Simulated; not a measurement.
# Where V_Zn puts its levels in the gap of ZnSe (F-43m)

Aim: at which Fermi levels does V_Zn in ZnSe (F-43m) change its charge? The model is a cell of 54 host atoms with 1 Zn taken out.

Method: place-levels on r2SCAN runs: charge-transition levels and formation energies with image-charge correction and potential alignment at the atomic sites; PAW set soft_1.

**1. The starting structure**

The cell holds 53 atoms: 26 Zn and 27 Se. Its edges and angles: a = 12.017 Å, b = 12.017 Å, c = 12.017 Å, α = 60.0°, β = 60.0°, γ = 60.0°. It derives from ZnSe (space group F-43m). Nearest the centre at fractional (0.333, 0.667, 0.667): Se30 at 2.45 Å, Se34 at 2.45 Å, Se35 at 2.45 Å, Se18 at 2.45 Å, Zn50 at 4.01 Å, Zn46 at 4.01 Å, Zn52 at 4.01 Å, Zn29 at 4.01 Å.

Screening for the image-charge correction: ε∞ = 7.48, ε0 = 10.54, computed on the host (DFPT, PBEsol, on the r2SCAN cell), and a cell off the functional's own equilibrium shifts the ionic part.

The cell's shortest repeat is 12.0 Å.

**2. What was run first**

Levels follow from differences of total energies between charge states, each relaxed by itself.

Random displacements of about 0.05 Å break the site symmetry at the start, so that the relaxation can reach a distorted minimum if there is one. Forces are taken at one point at (¼, ¼, ¼). The cell holds 2 electrons more than the neutral one, with a uniform background that keeps it neutral on the whole.

The sampling was tested on the host first: at the k-points planned (1x1x1 shifted 0.25 0.25 0.25) its energy lies 0.060 eV an atom from the dense-mesh value, so the final energies take a denser sampling.

One state's input; the others differ in charge, spin, start and seed, and in occupations where the table says so.

File qm2.relax/input.yaml:

```yaml
crystal:
  lattice:
    - [0.0, 8.4973275, 8.4973275]
    - [8.4973275, 0.0, 8.4973275]
    - [8.4973275, 8.4973275, 0.0]
  atoms:
    - { symbol: Zn, position: [0.0, 0.0, 0.0] }
    - { symbol: Se, position: [0.08333333, 0.08333333, 0.08333333] }
[... 2 atom lines left out ...]
    - { symbol: Zn, position: [0.0, 0.0, 0.66666667] }
[... 6 atom lines left out ...]
    - { symbol: Se, position: [0.08333333, 0.41666667, 0.75] }
    - { symbol: Zn, position: [0.0, 0.66666667, 0.0] }
[... 3 atom lines left out ...]
    - { symbol: Zn, position: [0.0, 0.66666667, 0.66666667] }
    - { symbol: Se, position: [0.08333333, 0.75, 0.75] }
[... 2 atom lines left out ...]
    - { symbol: Zn, position: [0.33333333, 0.0, 0.33333333] }
[... 1 atom line left out ...]
    - { symbol: Zn, position: [0.33333333, 0.0, 0.66666667] }
[... 1 atom line left out ...]
    - { symbol: Zn, position: [0.33333333, 0.33333333, 0.0] }
[... 2 atom lines left out ...]
    - { symbol: Se, position: [0.41666667, 0.41666667, 0.41666667] }
    - { symbol: Zn, position: [0.33333333, 0.33333333, 0.66666667] }
    - { symbol: Se, position: [0.41666667, 0.41666667, 0.75] }
    - { symbol: Zn, position: [0.33333333, 0.66666667, 0.0] }
[... 1 atom line left out ...]
    - { symbol: Zn, position: [0.33333333, 0.66666667, 0.33333333] }
    - { symbol: Se, position: [0.41666667, 0.75, 0.41666667] }
    - { symbol: Se, position: [0.41666667, 0.75, 0.75] }
[... 9 atom lines left out ...]
    - { symbol: Se, position: [0.75, 0.41666667, 0.41666667] }
    - { symbol: Zn, position: [0.66666667, 0.33333333, 0.66666667] }
    - { symbol: Se, position: [0.75, 0.41666667, 0.75] }
[... 2 atom lines left out ...]
    - { symbol: Zn, position: [0.66666667, 0.66666667, 0.33333333] }
[... 1 atom line left out ...]
    - { symbol: Zn, position: [0.66666667, 0.66666667, 0.66666667] }
    - { symbol: Se, position: [0.75, 0.75, 0.75] }
  host:
    repeats: [3, 3, 3]
    atoms:
      - { symbol: Zn, position: [0.0, 0.0, 0.0] }
      - { symbol: Se, position: [0.25, 0.25, 0.25] }
total_charge: -2
basis:
  ecutwfc: 500
  xc_grid: 2
hamiltonian:
  xc: r2scan
  pseudopotentials: { kind: paw, paw: { folder: soft_1 } }
kpoints:
  mp_grid: { grid: [1, 1, 1], shift: [0.25, 0.25, 0.25] }
scf:
  occupations: { method: fixed }
  max_iter: 100
output:
  forces: true
  charged_corrections:
    epsilon: 7.48
    static_epsilon: 10.54
    defect_position: [0.333333, 0.666667, 0.666667]
relax:
  f_tol: 0.02
  max_steps: 80
  random_displacement: { amplitude: 0.05, seed: 4557 }
checkpoint:
  write: "../qm2.relax.run"
  compress: false
  write_wavefunctions: true
  write_every: 100000
```

Command:

```console
$ dft run input.yaml --threads 6 --pin off --max-ram 37683MiB --backend cuda --events-out ev --progress --plain --runs-dir out
```

The relaxed structure is kept and the sampling changed to a 2×2×2 shifted mesh.

The run of this state that the levels use, under r2SCAN:

File qm2.point/input.yaml:

```yaml
crystal:
  checkpoint: "../qm2.relax.run"
  host: checkpoint
total_charge: -2
basis:
  ecutwfc: 500
  xc_grid: 2
hamiltonian:
  xc: r2scan
  pseudopotentials: { kind: paw, paw: { folder: soft_1 } }
kpoints:
  mp_grid: { grid: [2, 2, 2], shift: [0.5, 0.5, 0.5] }
scf:
  occupations: { method: fermi_dirac, width: 0.01 }
  max_iter: 100
output:
  forces: true
  eigenvalues: true
  charged_corrections:
    epsilon: 7.48
    static_epsilon: 10.54
    defect_position: [0.333333, 0.666667, 0.666667]
  eigenstates: { localisation: true }
  populations: true
checkpoint:
  read: "../qm2.relax.run"
  write: "../qm2.point.run"
  compress: false
  write_wavefunctions: false
  write_every: 100000
```

Relaxations under r2SCAN at one point at (¼, ¼, ¼); times on 1 × NVIDIA H100 80GB HBM3 with 6 threads of AMD EPYC 7R13 (Zen 3), shared host:

| charge | moment (μB) | occupations | outcome | steps | largest displacement against the far atoms (Å) | time |
| --- | --- | --- | --- | --- | --- | --- |
| −2 | 0 | fixed | converged | 5 | 0.18 | 11 s |
| −1 | 1 | fixed | not converged | - | - | 16 s |
| −1 | 1 | fermi-dirac | converged | 6 | 0.21 | 30 s |
| 0 | 0 | fixed | not converged | - | - | 10 s |
| 0 | 0 | fermi-dirac | converged | 7 | 0.23 | 21 s |
| 0 | 2 | fixed | converged | 6 | 0.24 | 23 s |
| +1 | 1 | fixed | converged | 9 | 0.26 | 33 s |
| +1 | 3 | fixed | converged | 12 | 0.17 | 38 s |

Single points under r2SCAN at a 2×2×2 shifted mesh; times on 1 × NVIDIA H100 80GB HBM3 with 6 threads of AMD EPYC 7R13 (Zen 3), shared host:

```
charge  moment (μB)  occupations    outcome  time
    −2            0  fermi-dirac  converged  15 s
    −1            1  fermi-dirac  converged  39 s
     0            0  fermi-dirac  converged  13 s
     0            2  fermi-dirac  converged  35 s
    +1            1  fermi-dirac  converged  34 s
    +1            3  fermi-dirac  converged  34 s
```

Distances (Å) from the ideal centre to the nearest atoms after relaxation with r2SCAN:

| charge | moment (μB) | 1. | 2. | 3. | 4. | 5. | 6. |
| --- | --- | --- | --- | --- | --- | --- | --- |
| −2 | 0 | Se 2.26 | Se 2.35 | Se 2.36 | Se 2.36 | Zn 3.90 | Zn 3.90 |
| −1 | 1 | Se 2.25 | Se 2.39 | Se 2.40 | Se 2.40 | Zn 3.90 | Zn 3.91 |
| 0 | 0 | Se 2.22 | Se 2.41 | Se 2.41 | Se 2.42 | Zn 3.90 | Zn 3.90 |
| 0 | 2 | Se 2.22 | Se 2.45 | Se 2.45 | Se 2.45 | Zn 3.91 | Zn 3.91 |
| +1 | 1 | Se 2.19 | Se 2.45 | Se 2.45 | Se 2.46 | Zn 3.90 | Zn 3.90 |
| +1 | 3 | Se 2.44 | Se 2.44 | Se 2.44 | Se 2.61 | Zn 3.96 | Zn 3.96 |

**3. place-levels, r2SCAN**

A charged cell interacts with its images and the background, and its potential has another zero than the host's. place-levels removes the first by a point-charge model, screened by the static dielectric constant since the ions have relaxed around the charge, and the second by comparing potentials at atoms far from the defect.

The host is a run of the defect-free crystal in the same cutoffs, grids and k-points, so that basis and sampling errors cancel in part in the differences. The host is run in a cell of 2 atoms on a matching mesh. Its band edges are searched through the zone by a band path, so the gap is smaller than, or equal to, that on the mesh. Chemical potentials are energies per atom of Zn (hcp), run with the same functional and cutoff.

File levels.point.yaml:

```yaml
host:
  run: host.point.run
states: [qm2.point.run, qm1_M1.point.run, q0.point.run, q0_M2.point.run, qp1_M1.point.run, qp1_M3.point.run]
geometry_from:
  qm2.point.run: qm2.relax.run
  qm1_M1.point.run: qm1_M1.relax_smeared.run
  q0.point.run: q0.relax_smeared.run
  q0_M2.point.run: q0_M2.relax.run
  qp1_M1.point.run: qp1_M1.relax.run
  qp1_M3.point.run: qp1_M3.relax.run
  host.point.run: host.relax.run
chemical_potentials:
  Zn:
    energy: -3325.676395
    dataset: "<sha256 of the dataset>"
epsilon: 7.48
static_epsilon: 10.54
vertical:
  - { from: qm2.point.run, to: qm2.point_neutral.run }
  - { from: qm1_M1.point.run, to: qm1_M1.point_neutral.run }
  - { from: qp1_M1.point.run, to: qp1_M1.point_neutral.run }
  - { from: qp1_M3.point.run, to: qp1_M3.point_neutral.run }
```

Command:

```console
$ dft place-levels levels.point.yaml -- --threads 6 --pin off --max-ram 37683MiB
```

Numbers of over 12 decimals in the logs are rounded to 6 here.

What it wrote:

```text
[... repeated set-up lines and file paths are left out, and long positions are rounded to six places ...]
(+1/0) 0.036 eV beneath the valence edge (-0.178 eV without the band-filling correction), in the valence band
(0/-1) 0.149 eV above the valence edge, 1.714 eV under the conduction edge
(-1/-2) 0.542 eV above the valence edge, 1.320 eV under the conduction edge
formation energy of charge +1: +3.783 eV with the Fermi level at the valence edge
formation energy of charge 0: +3.747 eV with the Fermi level at the valence edge
formation energy of charge -1: +3.896 eV with the Fermi level at the valence edge
formation energy of charge -2: +4.438 eV with the Fermi level at the valence edge
vertical -2 to 0: no energy, since no alignment is typed
  the change from vertical[0].from (qm2.point.run) to vertical[0].to (qm2.point_neutral.run): by its potential at epsilon 7.48 it stands at 0.399 0.731 0.731, with an rms radius of about 4.5 Å (2.6 2.6 2.6 Å across the planes of the cell's vectors); [...]
vertical -1 to 0: no energy, since no alignment is typed
  the change from vertical[1].from (qm1_M1.point.run) to vertical[1].to (qm1_M1.point_neutral.run): by its potential at epsilon 7.48 it stands at 0.417 0.747 0.752, with an rms radius of about 5.1 Å (2.9 3.0 2.9 Å across the planes of the cell's vectors); [...]
vertical +1 to 0: no energy, since no alignment is typed
  the change from vertical[2].from (qp1_M1.point.run) to vertical[2].to (qp1_M1.point_neutral.run): by its spins about the atoms it stands at 0.404 0.736 0.736, with an rms radius of about 3.1 Å (1.7 1.8 1.8 Å across the planes of the cell's vectors); [...]
vertical +1 to 0: no energy, since no alignment is typed
  the change from vertical[3].from (qp1_M3.point.run) to vertical[3].to (qp1_M3.point_neutral.run): by its potential at epsilon 7.48 it stands at 0.391 0.724 0.724, with an rms radius of about 3.2 Å (1.9 1.9 1.9 Å across the planes of the cell's vectors); [...]
  edges by r2scan, gap 1.862 eV; the host is sampled to repeats of 24.03 Å
  the defect's cells are sampled to repeats of 24.03 Å, like sampling
  charge +1: -234425.5743 eV with its correction of -0.211 eV, at epsilon 10.54, aligned at sites: -0.3955 eV, mean over 19 atomic sites at or beyond 6.01 Å from the host's site at [0.3334, 0.6667, 0.6667] by the defect at [0.3333, 0.6667, 0.6667], with [...]
  states[4] (qp1_M1.point.run): levels filled in part (TS 0.005 eV): its energy is of no whole electron's
  charge 0: +0.000 eV for its dipole among its images, +0.000 omitted
  states[2] (q0.point.run): levels filled in part (TS 0.010 eV): its energy is of no whole electron's
  charge -1: -234413.1082 eV with its correction of +0.417 eV, at epsilon 10.54, aligned at sites: -0.2328 eV, mean over 19 atomic sites at or beyond 6.01 Å from the host's site at [0.3334, 0.6667, 0.6667] by the defect at [0.3333, 0.6667, 0.6667], with [...]
  states[1] (qm1_M1.point.run): levels filled in part (TS 0.005 eV): its energy is of no whole electron's
  charge -2: -234406.3183 eV with its correction of +1.076 eV, at epsilon 10.54, aligned at sites: -0.1696 eV, mean over 19 atomic sites at or beyond 6.01 Å from the host's site at [0.3334, 0.6667, 0.6667] by the defect at [0.3333, 0.6667, 0.6667], with [...]
  charge +1: states[5] (qp1_M3.point.run) stands 0.128 eV higher, with a moment of 3.00 μB against 1.00
  states[5] (qp1_M3.point.run): levels filled in part (TS 0.005 eV): its energy is of no whole electron's
  charge 0: states[3] (q0_M2.point.run) stands 0.041 eV higher, with a moment of 2.00 μB against 0.00
  of states[4] (qp1_M1.point.run): it parts from the run at its places by a charge that spreads by about 1.8 Å along one vector (1.7 Å or more is wide), by the spins about the atoms, where the cell does not tell a trapped carrier from a band state. [...]
  of states[2] (q0.point.run): its alignment with the host at atomic sites is doubtful: the mean over the far sites moves by -0.0768 eV from their farther parts to their nearer, more than 0.05 eV. [...]
  of states[1] (qm1_M1.point.run): it parts from the run at its places by a charge that spreads by about 3 Å along one vector (1.7 Å or more is wide), by its potential at epsilon 7.48, taken for that of held ions (one typed too small widens it), where the [...]
  of states[0] (qm2.point.run): it parts from the run at its places by a charge that spreads by about 2.6 Å along one vector (1.7 Å or more is wide), by its potential at epsilon 7.48, taken for that of held ions (one typed too small widens it), where the cell [...]
  of states[5] (qp1_M3.point.run): it parts from the run at its places by a charge that spreads by about 1.9 Å along one vector (1.7 Å or more is wide), by its potential at epsilon 7.48, taken for that of held ions (one typed too small widens it), where the [...]
  of states[3] (q0_M2.point.run): its alignment with the host at atomic sites is doubtful: the mean over the far sites moves by -0.1442 eV from their farther parts to their nearer, more than 0.05 eV. [...]
  of vertical[0].from (qm2.point.run): it parts from the run at its places by a charge that spreads by about 2.6 Å along one vector (1.7 Å or more is wide), by its potential at epsilon 7.48, taken for that of held ions (one typed too small widens it), where [...]
  vertical[0].to (qm2.point_neutral.run): levels filled in part (TS 0.012 eV): its energy is of no whole electron's
  vertical[1].from (qm1_M1.point.run): levels filled in part (TS 0.005 eV): its energy is of no whole electron's
  of vertical[1].from (qm1_M1.point.run): stability_check_not_made; [...]
  vertical[1].to (qm1_M1.point_neutral.run): levels filled in part (TS 0.011 eV): its energy is of no whole electron's
  vertical[2].from (qp1_M1.point.run): levels filled in part (TS 0.005 eV): its energy is of no whole electron's
  of vertical[2].from (qp1_M1.point.run): stability_check_not_made; [...]
  vertical[2].to (qp1_M1.point_neutral.run): levels filled in part (TS 0.010 eV): its energy is of no whole electron's
  vertical[3].from (qp1_M3.point.run): levels filled in part (TS 0.005 eV): its energy is of no whole electron's
  of vertical[3].from (qp1_M3.point.run): its moments are held at its close (magnetization.spin_locking), by a field of 0.095 eV a Bohr magneton, and its energy and levels are of the state that this holds: a run that lets them go can end lower; [...]
  vertical[3].to (qp1_M3.point_neutral.run): levels filled in part (TS 0.018 eV): its energy is of no whole electron's
```

The job ended after 0.57 s (6 threads of AMD EPYC 7R13 (Zen 3), shared host).

Under r2SCAN the gap is 1.86 eV, (+1/0) -0.04 (outside the gap) (with band filling), (0/−1) 0.15, (−1/−2) 0.54 eV.

(Part 1 of 2 ends here.)

[Logs are printed without paths, hosts, clocks, repeated set-up lines and the standing remarks that a program may print on its own settings, such as how far it seeks lower states.]

[Hosts, paths, dates, database ids (printed as entryN), source tags and the programs' standing remarks are cut or masked in the printed files.]

[Where a table of states has a column of steps, it counts the stored structures, which are thinned; the runs took as many ionic steps or more.]

[A defect's name tells the site on which it was built; relaxed atoms can leave that site.]

[For some hosts the program warned that the k-mesh of the response run may be too coarse for force constants and the static dielectric constant; such warnings are not shown here.]
